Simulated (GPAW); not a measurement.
# Ga2S3 (Cc): G0W0 with GPAW, start to end, part 2 of 2

Wanted: ground state, empty states, screening and self-energy for Ga2S3 (Cc).

GPAW 26.7.0; LDA and many-body steps on it, plane waves. Known limits of the many-body steps: not at the basis limit; no spin-orbit coupling; coarse k mesh.

So far. Step 3 (Bands along the symmetry lines): The gap is 1.694 eV, as in the run before at this level. Step 4 (Empty states on the mesh, 4×4×2 mesh, 728 bands): On this mesh the gap is 1.695 eV.

**5. Screening and self-energy, 4×4×2 mesh, 333 bands, screening to 78 eV**

Now the one-shot GW correction: screening in the RPA, then the self-energy of the levels asked for.

This step: G0W0 on LDA, plane waves, PAW.

The input, run.py:

```python
import json
import numpy as np
from gpaw.mpi import world
from gpaw.response.g0w0 import G0W0

gw = G0W0('full.gpw',
    filename='gw',
    kpts=[0],
    bands=(22, 26),
    ecut=78,
    nbands=333,
    integrate_gamma='WS',
    ppa=True)
gw.calculate()
res = {mode: {k: v for k, v in r.items() if k != 'sigma_eskwn'}
       for mode, r in gw.all_results.items()}

if world.rank == 0:
    with open('result.json', 'w') as f:
        json.dump(res, f, default=lambda x: x.tolist())
```

Command:

```console
> mpirun -n 8 gpaw python run.py
```

Numbers of over 12 decimals in the logs are rounded to 6 here.

Log:

```text
Using integrator: PointIntegrator
FrequencyGridDescriptor(from 0.000+0.000j to 0.000+27.211j eV, 2 points)
Nonperiodic BCs:  [False False False]
Using integrator: PointIntegrator
FrequencyGridDescriptor(from 0.000+0.000j to 0.000+27.211j eV, 2 points)
Nonperiodic BCs:  [False False False]
  ___  _ _ _
 |   || | | |
 | | || | | |
 |__ ||_____|
 |___|

BZ k-points: Symmetries present (total): 1

  [... matrices ...]
32 k-points: 4 x 4 x 2 Monkhorst-Pack grid + [1/8,1/8,1/4]
20 k-points in the irreducible part of the Brillouin zone
       k-points in crystal coordinates                weights
   0:     0.00000000    0.00000000    0.00000000          1/32
   1:     0.00000000    0.00000000    0.50000000          1/32
   2:     0.00000000    0.25000000    0.00000000          2/32
   3:     0.00000000    0.25000000    0.50000000          2/32
   4:     0.00000000    0.50000000    0.00000000          1/32
   5:     0.00000000    0.50000000    0.50000000          1/32
   6:     0.25000000   -0.25000000    0.00000000          2/32
   7:     0.25000000   -0.25000000    0.50000000          2/32
   8:     0.25000000    0.00000000    0.00000000          2/32
   9:     0.25000000    0.00000000    0.50000000          2/32
          ...
  19:     0.50000000    0.50000000    0.50000000          1/32

Distributing spins, k-points and bands (1 x 1 x 4) over 8 processes
Number of blocks: 1

Quasi particle states:
k-points (IBZ indices): [0]
Band range: (22, 26)
  [... matrices ...]
Computational parameters:
Plane wave cut-off: 78 eV
Number of bands: 333
Coulomb cutoff: None
Broadening: 0.1 eV

fxc modes: GW
Kernel: RPA
Using Godby-Needs plasmon-pole approximation:
  Fitting energy: i*E0, E0 = 1.000 Hartree
Summing all q:

Calculating screened Coulomb potential
No Coulomb truncation
FrequencyGridDescriptor(from 0.000+0.000j to 0.000+27.211j eV, 2 points)
Removing empty qpoint cache files...

Calculating chi0 body with:
    Ground state adapter containing:
    Number of spins: 1
    Number of kpoints: 32
    Number of irreducible kpoints: 20
    Number of completely occupied states: 24
    Number of partially occupied states: 24
    Occupied states memory: 13.125 M / cpu

    Linear response parametrization:
    q_c: [0.0, 0.0, 0.0]
    Number of frequency points: 2
    Planewave cutoff: 78.0
    Number of bands: 333
    Number of planewaves: 327
    Broadening (eta): 1e-06
    comm.size: 8
    kncomm.size: 8
    blockcomm.size: 1

    Memory estimate of potentially large arrays:
        chi0_wGG: 3.263214 M / cpu
Integrating chi0 body.

Symmetries of q_c:
    Direct symmetries (Uq -> q): 1
    Indirect symmetries (TUq -> q): 1
In total 2 allowed symmetries.

  [... matrices ...]
20 groups of equivalent kpoints. 37.5% reduction.

Integral kind: response function
Integrating chi0 head and wings.

Symmetries of q_c:
    Direct symmetries (Uq -> q): 1
    Indirect symmetries (TUq -> q): 1
In total 2 allowed symmetries.

  [... matrices ...]
20 groups of equivalent kpoints. 37.5% reduction.

Integral kind: response function wings

Calculating chi0 body with:
    Ground state adapter containing:
    Number of spins: 1
    Number of kpoints: 32
    Number of irreducible kpoints: 20
    Number of completely occupied states: 24
    Number of partially occupied states: 24
    Occupied states memory: 13.125 M / cpu

    Linear response parametrization:
[... the further q-points ...]

Results:
f:      Occupation numbers
eps:     KS-eigenvalues [eV]
vxc:     KS vxc [eV]
exx:     Exact exchange [eV]
sigma:   Self-energies [eV]
dsigma:  Self-energy derivatives
Z:       Renormalization factors
qp:      QP-energies [eV]

k-point 0 (0): (0.000, 0.000, 0.000)                GW
band       f     eps     vxc     exx   sigma  dsigma       Z      qp
                                                                   GW
  22   1.000   3.353 -15.852 -18.437   2.048  -0.288   0.776   2.936
  23   1.000   3.888 -15.569 -18.304   2.163  -0.291   0.775   3.445
  24   0.000   5.583 -15.075 -10.464  -3.205  -0.247   0.802   6.711
  25   0.000   6.113 -14.390  -9.709  -3.277  -0.247   0.802   7.238
```

The job ended after 5.8 min (8 MPI ranks of Arm Neoverse V2, shared host; peak memory 4.4 GiB).

Numbers from this step:

| Item | Value |
| --- | --- |
| G0W0 gap on the points computed | 3.266 eV |
| least direct G0W0 gap on the computed points | 3.266 eV |
| Z at the valence top | 0.7748 |
| Z at the conduction bottom | 0.8022 |
| starting gap on the mesh | 1.695 eV |
| k of the valence top | 0, 0, 0 |
| k of the conduction bottom | 0, 0, 0 |

The gap on the mesh goes from 1.69 eV to 3.27 eV, a correction of +1.57 eV.

Limits: finite bands, cutoff and mesh; no spin-orbit coupling; coarse k mesh. v1 is the top filled band, c1 the lowest empty one. The levels before and after the correction (eV, zero at the valence-band top of each column):

```csv
,conduction bottom,valence top
Kohn-Sham,1.69,0.00
G0W0,3.27,0.00
```

```csv
,level,energy (eV)
Kohn-Sham,Γ v2,-0.536
Kohn-Sham,Γ v1,0.000
Kohn-Sham,Γ c1,1.695
Kohn-Sham,Γ c2,2.224
G0W0,Γ v2,-0.510
G0W0,Γ v1,0.000
G0W0,Γ c1,3.266
G0W0,Γ c2,3.793
```

**6. Where the time went**

Times are wall times on 8 MPI ranks of Arm Neoverse V2, shared host. The host was busy with other work, so they are no guide to cost.

```csv
step,time,share,memory (GiB)
ground state,23 s,3 %,1.5
bands along the symmetry lines,44 s,6 %,2.0
empty states on the mesh,5.9 min,46 %,17
screening and self-energy,5.8 min,45 %,4.4
```

**7. Results**

```yaml
lda_gap: 1.69 eV, indirect (only 0 meV under the direct gap)
g0w0_gap_on_the_mesh: 3.27 eV
gw_settings: 4×4×2 mesh, 333 bands, screening to 78 eV, Godby-Needs plasmon pole
known_limits: not at the basis limit; no spin-orbit coupling; coarse k mesh
```

**Reading.** G0W0 moves the gap on the mesh from 1.69 eV to 3.27 eV (+1.57 eV), with Z of 0.77 and 0.80 at the edges. Only 1 of the mesh's irreducible points was corrected, so a valley elsewhere could overtake. Bands and cutoff are finite, so the gap is not at the basis limit. The miss can reach some tenths of an eV and take either sign; the mesh is an error of its own. These stock PAW sets were not made for GW; the filled d or f shell of Ga lies in the frozen core, which bears on start and correction. In the G0W0 run levels were corrected at 1 k point alone, so a gap called «on the mesh» is the least over those, and an edge elsewhere would be missed. The 4×4×2 mesh is coarse for this cell, which bears on the long-range parts of exchange and screening. The many-body steps are scalar-relativistic: spin-orbit coupling is not in them.

[Paths, hosts, dates, memory and timing lines, banners, echoed tables and standing remarks are left out of the program output.]

[Logs are printed without paths, hosts, clocks, repeated set-up lines and the standing remarks that a program may print on its own settings, such as how far it seeks lower states.]

[Runs of the session that timed out or met a known fault of the program may be left out.]

[Hosts, paths, dates, database ids (printed as entryN), source tags and the programs' standing remarks are cut or masked in the printed files.]
